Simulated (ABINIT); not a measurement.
# Excitons of GaN (P6_3mc): kernels and approximations, part 3 of 3

Aim: the absorption spectrum of GaN (P6_3mc) with electron-hole interaction, and what each part of the kernel does.

ABINIT 10.8.3; PBE and many-body steps on it, plane waves. Known limits of the many-body steps: not at the basis limit; no spin-orbit coupling; coarse k mesh; bindings not settled in the k mesh.

So far. Step 11 (Empty states on the mesh, 6×6×4 mesh, 42 bands): On this mesh the gap is 2.333 eV.

The database entry behind the starting cell has ideal inner coordinates that were not refined, so it need not match the best structure at ambient conditions.

## (13) Window without empty bands

Level of this step: Bethe-Salpeter equation on PBE with a scissors shift, plane waves, norm-conserving pseudopotentials (ABINIT).

File run.abi:

```
acell 3*1.0 Angstrom
rprim 
  3.190000000016 -0.000000000004 0.000000000000
  -1.595000000005 2.762621038088 0.000000000000
  0.000000000000 0.000000000000 5.189000000000
ntypat 2
znucl 31 7
natom 4
typat 1 1 2 2
xred 
  0.666666666667 0.333333333333 0.000000000000
  0.333333333333 0.666666666667 0.500000000000
  0.666666666667 0.333333333333 0.375000000000
  0.333333333333 0.666666666667 0.875000000000
pp_dirpath "pseudos"
pseudos "Ga.upf, N.upf"
ecut 45
ngkpt 3 3 2
nshiftk 1
shiftk 0 0 0
kptopt 1
chksymbreak 0
istwfk *1
occopt 1
irdwfk 1
optdriver 99
bs_calctype 1
mbpt_sciss 0.699 eV
bs_loband 22
nband 26
bs_exchange_term 1
bs_coulomb_term 11
bs_coupling 0
bs_algorithm 1
bs_freq_mesh 0 6 0.05 eV
zcut 0.15 eV
ecuteps 4
ecutwfn 22.5
inclvkb 2
irdscr 1
indata_prefix "in"
outdata_prefix "out"
tmpdata_prefix "tmp"
```

On the command line:

```sh
$ OMP_NUM_THREADS=1 mpirun -n 8 abinit run.abi > log
```

Numbers of over 12 decimals in the logs are rounded to 6 here.

Output:

```text
.Version 10.8.3 of ABINIT. v10.8.2 released Aug 2026.

 Symmetries : space group P6_3 m c (#186); Bravais hP (primitive hexag.)
================================================================================
 Values of the parameters that define the memory need of the present run
     intxc =       0    ionmov =       0      iscf =       7    lmnmax =       6
     lnmax =       6     mgfft =      45  mpssoang =       3    mqgrid =    3001
     natom =       4  nloc_mem =       1    nspden =       1   nspinor =       1
    nsppol =       1      nsym =      12    n1xccc =    2501    ntypat =       2
    occopt =       1   xclevel =       2
-    mband =          26        mffmem =           1         mkmem =           1
       mpw =        1584          nfft =       32805          nkpt =           6
================================================================================
  Rough estimation (10% accuracy) of disk space for files :
================================================================================

--------------------------------------------------------------------------------
------------- Echo of variables that govern the present computation ------------
--------------------------------------------------------------------------------
 -outvars: echo values of preprocessed input variables --------
            acell      1.8897261259E+00  1.8897261259E+00  1.8897261259E+00 Bohr

     bs_algorithm           1
     bs_freq_mesh      0.00000000E+00  2.20495933E-01  1.83746611E-03 Hartree
        bs_loband          22
      chksymbreak           0
             ecut      2.25000000E+01 Hartree
          ecuteps      4.00000000E+00 Hartree
          ecutwfn      2.25000000E+01 Hartree
-          fftalg         312
           irdscr           1
[...]
- Ga Generated using ONCVPSP code by D. R. Hamann
- 31.00000  21.00000  171031                  znucl, zion, pspdat
12 -101130 2 -1 1902                          pspcod,pspxc,lmax,lloc,mmax
     nproj     2     2     2
  pspatm : epsatm=   21.85474337
         --- l  ekb(1:nproj) -->
[...]
pspatm: atomic psp has been read  and splines computed

- N Generated using ONCVPSP code by D. R. Hamann
-  7.00000   5.00000  171031                  znucl, zion, pspdat
12 -101130 1 -1 1058                          pspcod,pspxc,lmax,lloc,mmax
     nproj     2     2     0
  pspatm : epsatm=    5.20977870
         --- l  ekb(1:nproj) -->
             0    7.494509    0.636305
             1   -4.293905   -1.006988
 pspatm: atomic psp has been read  and splines computed

   2.81471030E+03                                ecore*ucvol(ha*bohr**3)
--------------------------------------------------------------------------------

 ==== K-mesh for the wavefunctions ====
 Number of points in the irreducible wedge :     6
 Reduced coordinates and weights :

     1)     0.00000000E+00  0.00000000E+00  0.00000000E+00       0.05556
     2)     3.33333333E-01  0.00000000E+00  0.00000000E+00       0.33333
     3)     3.33333333E-01  3.33333333E-01  0.00000000E+00       0.11111
[...]
Together with 12 symmetry operations and time-reversal symmetry
 yields    18 points in the full Brillouin Zone.

 ==== Q-mesh for the screening function ====
 Number of points in the irreducible wedge :     6
 Reduced coordinates and weights :

[...]
5)     3.33333333E-01  0.00000000E+00  5.00000000E-01       0.33333
     6)     3.33333333E-01  3.33333333E-01  5.00000000E-01       0.11111

 Together with 12 symmetry operations and time-reversal symmetry
 yields    18 points in the full Brillouin Zone.

--- !ERROR
message: |
    BSp%nbnds cannot be smaller than homo
    while BSp%nbnds = 26 and Dtset%nelect =    52.00

--- !ERROR
message: |
    BSp%nbnds cannot be smaller than homo
    while BSp%nbnds = 26 and Dtset%nelect =    52.00

--- from the log ---
BSp%nbnds cannot be smaller than homo
    while BSp%nbnds = 26 and Dtset%nelect =    52.00
```

It took 2 s on 8 MPI ranks of Arm Neoverse V1, shared host; peak memory 0.06 GiB.

The run stopped with an error after 2 s.

The program's words: BSp%nbnds cannot be smaller than homo while BSp%nbnds = 26 and Dtset%nelect =    52.00

The fault put into this input: window without empty bands.

## (14) The runs together

Times are wall times on 8 MPI ranks of Arm Neoverse V1, shared host, good to a factor of about two.

| run | mesh | transitions | broadening (eV) | direct gap (eV) | lowest state (eV) | binding (eV) | mesh cell's term (eV) | tallest peak (eV) | height | time |
| --- | --- | --- | --- | --- | --- | --- | --- | --- | --- | --- |
| excitons | 3×3×2 | 324 | 0.15 | 2.618 | 2.250 | 0.368 | 0.441 | 2.25 | 31.6 | 3.7 s |
| triplet (no exchange term) | 3×3×2 | 180 | 0.15 | 2.618 | 2.171 | 0.447 | 0.441 | - | - | 3.1 s |
| beyond Tamm-Dancoff | 3×3×2 | 180 | 0.15 | 2.618 | 2.250 | 0.368 | 0.441 | 2.25 | 30.1 | 3.5 s |
| model screening | 3×3×2 | 324 | 0.15 | 2.618 | - | - | 0.441 | 2.25 | 30.4 | 3.7 s |
| denser, shifted k mesh (6×6×4) | 6×6×4 | 2592 | 0.15 | 3.031 | - | - | 0.220 | 6.10 | 8.99 | 55 s |
| denser, shifted k mesh (6×6×4) | 6×6×4 | 2592 | 0.15 | 3.031 | - | - | 0.220 | 6.10 | 8.99 | 53 s |

## (15) Summary of results

| Item | Value |
| --- | --- |
| excitons | lowest state 2.250 eV (not settled in the k mesh) |
| triplet (no exchange term) | lowest state 2.171 eV (not settled in the k mesh) |
| beyond Tamm-Dancoff | lowest state 2.250 eV (not settled in the k mesh) |
| model screening | tallest peak 2.2 eV |
| denser, shifted k mesh (6×6×4) | tallest peak 6.1 eV |
| denser, shifted k mesh (6×6×4) | tallest peak 6.1 eV |

**Reading.** On the 3×3×2 mesh the lowest exciton lies at 2.250 eV, 0.368 eV below the direct gap; one cell of the mesh carries a screened Coulomb term of 0.44 eV by a cubic estimate, rough for this lattice, so this binding is not shown settled. Triplet (no exchange term), against «excitons (3×3×2)»: the lowest state moves by −0.079 eV (keys changed: bs_loband, nband, bs_exchange_term and bs_freq_mesh). Triplets are dark. Beyond Tamm-Dancoff, against «excitons (3×3×2)»: the lowest state stays within 0.01 eV (keys changed: bs_loband, nband, bs_coupling and bs_freq_mesh). Model screening, against «excitons (3×3×2)»: the tallest peak stays (keys changed: bs_coulomb_term, bs_algorithm, irdscr, mdf_epsinf, irdden, bs_haydock_niter and bs_haydock_tol). Denser, shifted k mesh (6×6×4), against «model screening (3×3×2)»: the tallest peak goes from 2.25 eV to 6.10 eV (keys changed: ngkpt, shiftk, kptopt and ecuteps). Denser, shifted k mesh (6×6×4), against «denser, shifted k mesh (6×6×4)»: the tallest peak stays. For «beyond Tamm-Dancoff» the program prints the energy to 0.01 eV alone, so further digits and smaller shifts mean nothing. A rigid shift treats all transitions alike. In the G0W0 table the openings from the upper filled bands to the empty bands at the same k run from +0.70 to +0.88 eV (median +0.79), where the shift is +0.70 eV, so peaks stand off by such differences. Lines within a few meV of each other can be one level split by numerical noise, or distinct levels. Screening is static and electronic alone, and only transitions inside the band window count. The 3×3×2 mesh is coarse for this cell, which bears on the long-range parts of exchange and screening. The many-body steps are scalar-relativistic: spin-orbit coupling is not in them.

[Paths, hosts, dates, memory and timing lines, banners, echoed tables and standing remarks are left out of the program output.]

[Logs are printed without paths, hosts, clocks, repeated set-up lines and the standing remarks that a program may print on its own settings, such as how far it seeks lower states.]

[Runs of the session that timed out or met a known fault of the program may be left out.]

[Hosts, paths, dates, database ids (printed as entryN), source tags and the programs' standing remarks are cut or masked in the printed files.]

[G0W0 gaps are taken among the corrected bands and points alone; a level outside them can change the order at an edge.]

[Where the unnamed code stands beside ABINIT at settings called matched, ABINIT's density can come from a denser mesh and the files from another edition; pairs whose starting gaps differed by over 0.03 eV were left out, so agreement reads better than it is.]
